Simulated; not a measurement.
# CdI2 (model structure): what the settings do to the optical spectrum

How far do the settings move the optical read-outs of CdI2 (model structure)? The cell was made here by substitution or stacking, whether or not such a phase is known.

Program: an electronic-structure code. Level of theory: DFT, PBE, plane-wave PAW, default files, scalar-relativistic, independent-particle optical response without local fields. Results are calculated unless marked as measured.

Most raw output is cut from this account.

In doubt: masses and optical values from hybrid runs of this build are listed as unsure, which bears on optical spectra.

## 1. Set-up

The cell holds 3 atoms: 2 I and 1 Cd. Its edges and angles: a = 4.302 Å, b = 4.302 Å, c = 30.578 Å, α = 90.0°, β = 90.0°, γ = 60.0°. All Br replaced by I in a single layer of CdBr2. Vacuum lies along c. The height across the vacuum is the one that the program set for its solve, not the one typed.

## 2. Relaxation

The structure was built or cut out here, so it is relaxed before any spectrum is computed.

This step: DFT, PBE, plane-wave PAW, default files, scalar-relativistic, relaxation.

The input, input.yaml:

```yaml
crystal:
  lattice:
    - [4.30179688, 0.0, 0.0]
    - [2.15089844, 3.72546537, 0.0]
    - [0.0, 0.0, 19.11166667]
  atoms:
    - { symbol: I, position: [0.0, 0.0, 0.58865788] }
    - { symbol: I, position: [0.33333333, 0.33333333, 0.41134212] }
    - { symbol: Cd, position: [0.66666667, 0.66666667, 0.5] }
  periodic: [true, true, false]
kpoints:
  mp_grid: { grid: [7, 7, 1] }
scf:
  occupations: { method: fermi_dirac, width: 0.05 }
hamiltonian:
  xc: pbe
  pseudopotentials: { kind: paw }
output:
  forces: true
  stress: true
relax:
  f_tol: 0.02
  max_steps: 50
  cell: {}
```

On the command line:

```bash
dft run input.yaml --threads 4 --pin off --max-ram 8192MiB --backend cpu --events-out ev --progress --plain --runs-dir out
```

Elapsed: 11 s, on 4 threads of Intel Xeon 6975P-C (Granite Rapids), shared host; peak memory 0.9 GiB.

With the open boundary the program solves in a cell lengthened to 30.6 Å along the normal; volumes below are of that cell.

Step by step:

| step | energy less that of the first step (eV) | largest force component (eV/Å) | volume (Å³) |
| --- | --- | --- | --- |
| 1 | 0.0000 | 0.1705 | 490.04 |
| 2 | -0.0043 | 0.0986 | 491.07 |
| 3 | -0.0069 | 0.0051 | 492.84 |
| 4 | -0.0071 | 0.0047 | 494.39 |
| 5 | -0.0071 | 0.0027 | 495.97 |
| 6* | -0.0073 | 0.0026 | 495.97 |

Relaxation steps marked * repeat the geometry before them on a plane-wave basis chosen anew for their cell, so energy and pressure can jump there.

The run keeps the 12 symmetry operations that it works with, so distortions that break them were not tested.

| cell as run | before | after | change |
| --- | --- | --- | --- |
| a (Å) | 4.302 | 4.328 | +0.6 % |
| b (Å) | 4.302 | 4.328 | +0.6 % |

The atoms that moved most (Å, along periodic axes as changes of fractional coordinates times the final cell, across vacuum about the mean position):

| atom | dx | dy | dz | length |
| --- | --- | --- | --- | --- |
| I1 | 0.000 | 0.000 | 0.024 | 0.024 |
| I2 | 0.000 | 0.000 | -0.024 | 0.024 |

The relaxed structure:

```xyz
3
Lattice="4.3277 0.0000 0.0000 2.1639 3.7479 0.0000 0.0000 0.0000 30.5776" Properties=species:S:1:pos:R:3
I     0.0000    0.0000   11.2746
I     2.1639    1.2493    7.8370
Cd    4.3277    2.4986    9.5558
```

The relaxation ends with a largest force component of 0.0026 eV/Å.

## 3. Spectrum

With the density converged, the vertical transitions are summed over the zone.

This step: DFT, PBE, plane-wave PAW, default files, scalar-relativistic, independent-particle optical response without local fields.

The input, input.yaml:

```yaml
crystal:
  lattice:
    - [4.327745604, 0.0, 0.0]
    - [2.163872802, 3.7479376342, 0.0]
    - [0.0, 0.0, 18.44]
  atoms:
    - { symbol: I, position: [0.0, 0.0, 0.593210603] }
    - { symbol: I, position: [0.3333333333, 0.3333333333, 0.406789397] }
    - { symbol: Cd, position: [0.6666666667, 0.6666666667, 0.5] }
kpoints:
  mp_grid: { grid: [7, 7, 1] }
scf:
  occupations: { method: fixed }
hamiltonian:
  xc: pbe
  pseudopotentials: { kind: paw }
output:
  optics:
    e_range: [0, 12]
    de: 0.05
    sigma: 0.15
    nscf_kmesh: { grid: [12, 12, 1] }
    bands: { spectra_wanted_up_to: 12 }
```

It took 16 s on 4 threads; peak memory 1.3 GiB; 58 s of CPU time.

Numbers from this step:

| Item | Value |
| --- | --- |
| static polarisability along x | 2.683 Å |
| onset (0.5 % absorbance, or the direct gap if higher) | 2.877 eV |
| strongest absorbance peak | 5.353 eV |
| peak absorbance | 19.59 % |
| least direct gap on the mesh | 2.661 eV |
| bands summed | 67 |
| spectra valid up to | 17.01 eV |
| program's estimate of the k-sum error in Im epsilon | 0.11 % |
| electrons in the f-sum | 19.95 |

The absorbance of the free sheet, E ∥ x or y has structure finer than the step of the table below, so its rows give means over 0.25 eV, whole bins alone (the curve runs from 0 to 12 eV). Peaks (eV: height): 3.950: 15.0, 5.350: 19.6, 6.650: 16.2, 7.250: 13.5, 8.200: 13.8.

Table of absorbance of the free sheet, E ∥ x or y by photon energy; means over each step:

| photon energy (eV) | absorbance of the free sheet, E ∥ x or y (%) |
| --- | --- |
| 2.25 | 0 |
| 2.50 | 0.00517 |
| 2.75 | 0.171 |
| 3.00 | 1.53 |
| 3.25 | 3.50 |
| 3.50 | 4.90 |
| 3.75 | 10.2 |
| 4.00 | 13.7 |
| 4.25 | 7.98 |
| 4.50 | 6.78 |
| 4.75 | 7.83 |
| 5.00 | 9.91 |
| 5.25 | 17.0 |
| 5.50 | 15.4 |
| 5.75 | 9.54 |
| 6.00 | 7.95 |
| 6.25 | 9.66 |
| 6.50 | 14.5 |
| 6.75 | 14.4 |
| 7.00 | 11.0 |
| 7.25 | 13.1 |
| 7.50 | 11.3 |
| 7.75 | 10.0 |
| 8.00 | 11.2 |
| 8.25 | 12.8 |
| 8.50 | 10.1 |
| 8.75 | 9.47 |
| 9.00 | 8.36 |
| 9.25 | 7.16 |
| 9.50 | 6.44 |
| 9.75 | 6.61 |
| 10.00 | 6.16 |
| 10.25 | 6.14 |
| 10.50 | 6.56 |
| 10.75 | 5.55 |
| 11.00 | 5.16 |
| 11.25 | 4.73 |
| 11.50 | 4.31 |
| 11.75 | 4.05 |

## 4. PBE on a coarse mesh, 6×6×1

To tell the functional's effect from that of the sum over k, the base functional is repeated as a sum at the points of a coarse mesh.

input.yaml, the sections that differ from step 3:

```yaml
kpoints:
  mp_grid: { grid: [4, 4, 1] }
scf:
  occupations: { method: fixed }
  n_extra_bands: 16
output:
  optics:
    e_range: [0, 12]
    de: 0.05
    sigma: 0.15
    nscf_kmesh: { grid: [6, 6, 1] }
    kdotp_interpolation: "off"
    bands: scf
# crystal, hamiltonian: as in step 3
```

The job ended after 2.7 s (4 threads; peak memory 0.59 GiB; 8.3 s of CPU time).

Numbers from this step:

* static polarisability along x: 2.555 Å
* least direct gap on the mesh: 2.656 eV
* bands summed: 43
* spectra valid up to: 10.58 eV
* electrons in the f-sum: 15.40

The sum runs over mesh points 0.28 Å⁻¹ apart with no interpolation, so peaks are partly noise of the mesh and static values carry its error.

The runs together. Table of absorbance of the free sheet by photon energy; read off at these points:

| photon energy (eV) | base run (%) | PBE on a coarse mesh, 6×6×1 (%) |
| --- | --- | --- |
| 2.500 | 0.00185 | 0 |
| 2.750 | 0.121 | 0.104 |
| 3.000 | 1.45 | 4.24 |
| 3.250 | 3.57 | 2.05 |
| 3.500 | 4.68 | 1.99 |
| 3.750 | 10.1 | 15.8 |
| 3.850 | 13.3 | 19.4 |
| 3.950 | 15.0 | 15.0 |
| 4.000 | 14.7 | 10.9 |
| 4.250 | 7.52 | 5.04 |
| 4.500 | 6.65 | 8.56 |
| 4.750 | 7.86 | 8.90 |
| 5.000 | 9.46 | 10.2 |
| 5.250 | 17.5 | 23.0 |
| 5.300 | 18.9 | 23.6 |
| 5.350 | 19.6 | 22.6 |
| 5.500 | 15.4 | 8.49 |
| 5.750 | 9.40 | 2.42 |
| 6.000 | 7.83 | 2.73 |
| 6.250 | 9.41 | 13.0 |
| 6.500 | 14.7 | 17.1 |
| 6.650 | 16.2 | 17.9 |
| 6.750 | 14.9 | 14.7 |
| 7.000 | 10.4 | 8.56 |
| 7.250 | 13.5 | 16.2 |
| 7.500 | 11.2 | 14.3 |
| 7.750 | 9.93 | 7.19 |
| 8.000 | 11.0 | 8.27 |
| 8.200 | 13.8 | 10.8 |
| 8.250 | 13.5 | 12.2 |
| 8.500 | 9.88 | 12.8 |
| 8.750 | 9.44 | 8.28 |
| 9.000 | 8.35 | 6.46 |
| 9.250 | 7.16 | 10.0 |
| 9.500 | 6.41 | 5.15 |
| 9.750 | 6.67 | 7.12 |
| 10.000 | 6.08 | 6.17 |
| 10.250 | 6.13 | 5.09 |
| 10.500 | 6.67 | 7.22 |
| 10.750 | 5.48 | - |
| 11.000 | 5.22 | - |
| 11.250 | 4.70 | - |
| 11.500 | 4.28 | - |
| 11.750 | 4.06 | - |
| 12.000 | 3.71 | - |

The static polarisability goes from 2.68 to 2.55 Å and the least direct gap stays at 2.66 eV, in 17 % of the base run's time.

## 5. Hybrid HSE06

With a share of exact exchange the empty bands move up; the electron-hole attraction is still left out at this level.

This step: DFT, HSE06, plane-wave PAW, default files, scalar-relativistic, independent-particle optical response without local fields.

input.yaml, as its differences from that of step 4:

```diff
@@ -15,3 +15,3 @@
 hamiltonian:
-  xc: pbe
+  xc: hse06
   pseudopotentials: { kind: paw }
@@ -23,3 +23,2 @@
     nscf_kmesh: { grid: [6, 6, 1] }
-    kdotp_interpolation: "off"
     bands: scf
```

The job ended after 3.8 min (4 threads; peak memory 2.4 GiB).

Numbers from this step:

| Quantity | Value |
| --- | --- |
| static polarisability along x | 1.923 Å |
| least direct gap on the mesh | 3.640 eV |
| spectra valid up to | 8.744 eV |
| electrons in the f-sum | 16.76 |

The sum runs over mesh points 0.28 Å⁻¹ apart with no interpolation, so peaks are partly noise of the mesh and static values carry its error.

The runs together. Table of absorbance of the free sheet by photon energy; read off at these points:

| photon energy (eV) | yardstick (%) | hybrid HSE06 (%) |
| --- | --- | --- |
| 2.500 | 0 | 0 |
| 2.750 | 0.104 | 0 |
| 3.000 | 4.24 | 0 |
| 3.250 | 2.05 | 0 |
| 3.500 | 1.99 | 0 |
| 3.750 | 15.8 | 0.0586 |
| 3.850 | 19.4 | 0.565 |
| 4.000 | 10.9 | 3.67 |
| 4.250 | 5.04 | 2.36 |
| 4.500 | 8.56 | 1.14 |
| 4.750 | 8.90 | 11.0 |
| 5.000 | 10.2 | 17.4 |
| 5.250 | 23.0 | 4.08 |
| 5.300 | 23.6 | 5.01 |
| 5.500 | 8.49 | 9.63 |
| 5.750 | 2.42 | 9.43 |
| 6.000 | 2.73 | 12.0 |
| 6.250 | 13.0 | 24.4 |
| 6.300 | 15.5 | 24.6 |
| 6.400 | 18.0 | 19.5 |
| 6.500 | 17.1 | 11.2 |
| 6.750 | 14.7 | 3.87 |
| 7.000 | 8.56 | 2.93 |
| 7.250 | 16.2 | 12.4 |
| 7.350 | 18.3 | 18.0 |
| 7.500 | 14.3 | 16.5 |
| 7.750 | 7.19 | 16.8 |
| 8.000 | 8.27 | 10.8 |
| 8.250 | 12.2 | 14.2 |
| 8.400 | 16.7 | 19.1 |
| 8.500 | 12.8 | 20.6 |
| 8.750 | 8.28 | - |
| 9.000 | 6.46 | - |
| 9.250 | 10.0 | - |
| 9.500 | 5.15 | - |
| 9.750 | 7.12 | - |
| 10.000 | 6.17 | - |
| 10.250 | 5.09 | - |
| 10.500 | 7.22 | - |

Against “PBE on a coarse mesh, 6×6×1”: The static polarisability goes from 2.55 to 1.92 Å and the least direct gap goes from 2.66 to 3.64 eV, at 83 times that run's time.

## 6. Uniaxial strain, x -4.0 %

How does the response follow a deformation of the cell?

This step: DFT, PBE, plane-wave PAW, default files, scalar-relativistic, independent-particle optical response without local fields.

The input, input.yaml:

```yaml
crystal:
  lattice:
    - [4.1546357799, 0.0, 0.0]
    - [2.0773178899, 3.7479376342, 0.0]
    - [0.0, 0.0, 18.44]
  atoms:
    - { symbol: I, position: [0.0, 0.0, 0.593210603] }
    - { symbol: I, position: [0.3333333333, 0.3333333333, 0.406789397] }
    - { symbol: Cd, position: [0.6666666667, 0.6666666667, 0.5] }
kpoints:
  mp_grid: { grid: [7, 7, 1] }
scf:
  occupations: { method: fixed }
hamiltonian:
  xc: pbe
  pseudopotentials: { kind: paw }
output:
  optics:
    e_range: [0, 12]
    de: 0.05
    sigma: 0.15
    nscf_kmesh: { grid: [14, 14, 1] }
    bands: { spectra_wanted_up_to: 12 }
```

The job ended after 38 s (4 threads; peak memory 1.8 GiB).

Numbers from this step:

* static polarisability along x: 2.720 Å
* onset (0.5 % absorbance, or the direct gap if higher): 2.965 eV
* strongest absorbance peak: 5.383 eV
* peak absorbance: 20.16 %
* least direct gap on the mesh: 2.681 eV
* bands summed: 67
* spectra valid up to: 17.10 eV
* program's estimate of the k-sum error in Im epsilon: 0.08 %
* electrons in the f-sum: 20.24

The atoms keep their fractional positions in the strained cell; they aren't relaxed.

The static polarisability goes from 2.68 to 2.72 Å, the least direct gap goes from 2.66 to 2.68 eV, the onset goes from 2.88 to 2.96 eV and the strongest peak goes from 5.35 to 5.38 eV, at 2.3 times the base run's time.

## 7. One more variant

In this try the input is made faulty on purpose, to show what that does.

input.yaml, as its differences from that of step 6:

```diff
@@ -2,4 +2,4 @@
   lattice:
-    - [4.1546357799, 0.0, 0.0]
-    - [2.0773178899, 3.7479376342, 0.0]
+    - [4.327745604, 0.0, 0.0]
+    - [2.163872802, 3.7479376342, 0.0]
     - [0.0, 0.0, 18.44]
@@ -13,2 +13,3 @@
   occupations: { method: fixed }
+  max_iter: 60
 hamiltonian:
@@ -21,3 +22,4 @@
     sigma: 0.15
-    nscf_kmesh: { grid: [14, 14, 1] }
+    nscf_kmesh: { grid: [12, 12, 1] }
     bands: { spectra_wanted_up_to: 12 }
+    scheme: tetrahedron
```

Elapsed: 0.03 s, on 4 threads; peak memory 0.03 GiB.

The run ended with an error.

The program's message: “Error: YAML parse error: error: line 25 column 5: unknown variant `tetrahedron`, expected one of fermi_dirac, gaussian, methfessel_paxton”

The change that led to it: output.optics.scheme = "tetrahedron".

The base run's input doesn't have this fault.

## 8. Functional PBEsol

The cell stays as it is, so only the potential changes with the functional.

This step: DFT, PBEsol, plane-wave PAW, default files, scalar-relativistic, independent-particle optical response without local fields.

input.yaml, as its differences from that of step 7:

```diff
@@ -13,5 +13,4 @@
   occupations: { method: fixed }
-  max_iter: 60
 hamiltonian:
-  xc: pbe
+  xc: pbesol
   pseudopotentials: { kind: paw }
@@ -24,2 +23 @@
     bands: { spectra_wanted_up_to: 12 }
-    scheme: tetrahedron
```

Run time: 20 s. Hardware: 4 threads; peak memory 1.5 GiB.

Numbers from this step:

```
static polarisability along x                         : 2.756 Å
onset (0.5 % absorbance, or the direct gap if higher) : 2.816 eV
strongest absorbance peak                             : 5.284 eV
peak absorbance                                       : 20.81 %
least direct gap on the mesh                          : 2.604 eV
spectra valid up to                                   : 16.99 eV
program's estimate of the k-sum error in Im epsilon   : 0.12 %
electrons in the f-sum                                : 20.00
```

The absorbance of the free sheet has structure finer than the step of the table below, so its rows give means over 0.25 eV, whole bins alone (the curve runs from 0 to 12 eV). Peaks (eV: height): base run 3.950: 15.0, 5.350: 19.6, 6.650: 16.2, 7.250: 13.5, 8.200: 13.8; functional PBEsol 3.900: 15.1, 5.300: 20.7, 6.600: 15.8, 7.200: 13.7, 8.150: 13.7.

The runs together. The absorbance of the free sheet by photon energy; means over each step:

| photon energy (eV) | base run (%) | functional PBEsol (%) |
| --- | --- | --- |
| 2.25 | 0 | 7.1e-5 |
| 2.50 | 0.00517 | 0.0146 |
| 2.75 | 0.171 | 0.328 |
| 3.00 | 1.53 | 2.10 |
| 3.25 | 3.50 | 3.74 |
| 3.50 | 4.90 | 5.43 |
| 3.75 | 10.2 | 11.4 |
| 4.00 | 13.7 | 13.1 |
| 4.25 | 7.98 | 7.56 |
| 4.50 | 6.78 | 7.50 |
| 4.75 | 7.83 | 8.02 |
| 5.00 | 9.91 | 11.4 |
| 5.25 | 17.0 | 19.2 |
| 5.50 | 15.4 | 13.4 |
| 5.75 | 9.54 | 8.95 |
| 6.00 | 7.95 | 8.00 |
| 6.25 | 9.66 | 9.93 |
| 6.50 | 14.5 | 14.6 |
| 6.75 | 14.4 | 13.4 |
| 7.00 | 11.0 | 11.8 |
| 7.25 | 13.1 | 13.2 |
| 7.50 | 11.3 | 10.7 |
| 7.75 | 10.0 | 10.1 |
| 8.00 | 11.2 | 11.9 |
| 8.25 | 12.8 | 12.1 |
| 8.50 | 10.1 | 9.65 |
| 8.75 | 9.47 | 9.23 |
| 9.00 | 8.36 | 7.88 |
| 9.25 | 7.16 | 6.97 |
| 9.50 | 6.44 | 6.27 |
| 9.75 | 6.61 | 6.59 |
| 10.00 | 6.16 | 5.78 |
| 10.25 | 6.14 | 5.90 |
| 10.50 | 6.56 | 6.33 |
| 10.75 | 5.55 | 5.52 |
| 11.00 | 5.16 | 5.02 |
| 11.25 | 4.73 | 4.64 |
| 11.50 | 4.31 | 4.29 |
| 11.75 | 4.05 | 3.99 |

The static polarisability goes from 2.68 to 2.76 Å, the least direct gap goes from 2.66 to 2.60 eV, the onset goes from 2.88 to 2.82 eV and the strongest peak goes from 5.35 to 5.28 eV, at about the same cost.

## 9. The ladder

Missteps, static runs and runs along another axis are left out of this table.

Times are for 4 threads of Intel Xeon 6975P-C (Granite Rapids), shared host. The runs compared:

| no. | run | static polarisability along x (Å) | least direct gap on the mesh (eV) | time | memory (GiB) |
| --- | --- | --- | --- | --- | --- |
| 1 | spectrum | 2.683 | 2.661 | 16 s | 1.3 |
| 2 | PBE on a coarse mesh, 6×6×1 (k not converged) | 2.555 | 2.656 | 2.7 s | 0.59 |
| 3 | hybrid HSE06 (k not converged) | 1.923 | 3.640 | 3.8 min | 2.4 |
| 4 | uniaxial strain, x -4.0 % | 2.720 | 2.681 | 38 s | 1.8 |
| 5 | functional PBEsol | 2.756 | 2.604 | 20 s | 1.5 |

## 10. Outcome

```
static polarisability along x                         : 2.68 Å
onset (0.5 % absorbance, or the direct gap if higher) : 2.88 eV
strongest absorbance peak                             : 5.35 eV
peak absorbance                                       : 19.6 %
```

What this shows: The static polarisability, missteps apart, moves most in “hybrid HSE06, against PBE on a coarse mesh, 6×6×1” (-25 %), “PBE on a coarse mesh, 6×6×1” (-5 %) and “functional PBEsol” (+3 %). In the base run the highest peak of the absorbance is 19.6 % of normally incident light, at 5.35 eV (E ∥ x, up to 12 eV). Across the runs of step 9 the static polarisability along x runs from 1.92 Å (hybrid HSE06 (k not converged)) to 2.76 Å (functional PBEsol), while the wall time spans a factor of 83. Excitons and phonon-assisted transitions are missing, and so are local fields; PBE gaps are as a rule too small, which pulls the onset down and the polarisability up. In the base run ε includes the program's bounded estimate of what the bands above those summed add. Spin-orbit coupling is left out although heavy atoms are present. In the base run the cell is 18.4 Å high, and the in-plane polarisability is (ε − 1) times that height over 4π; a run in another cell uses its own height.

[Logs are printed without paths, hosts, clocks, repeated set-up lines and the standing remarks that a program may print on its own settings, such as how far it seeks lower states.]

[Hosts, paths, dates, database ids (printed as entryN), source tags and the programs' standing remarks are cut or masked in the printed files.]
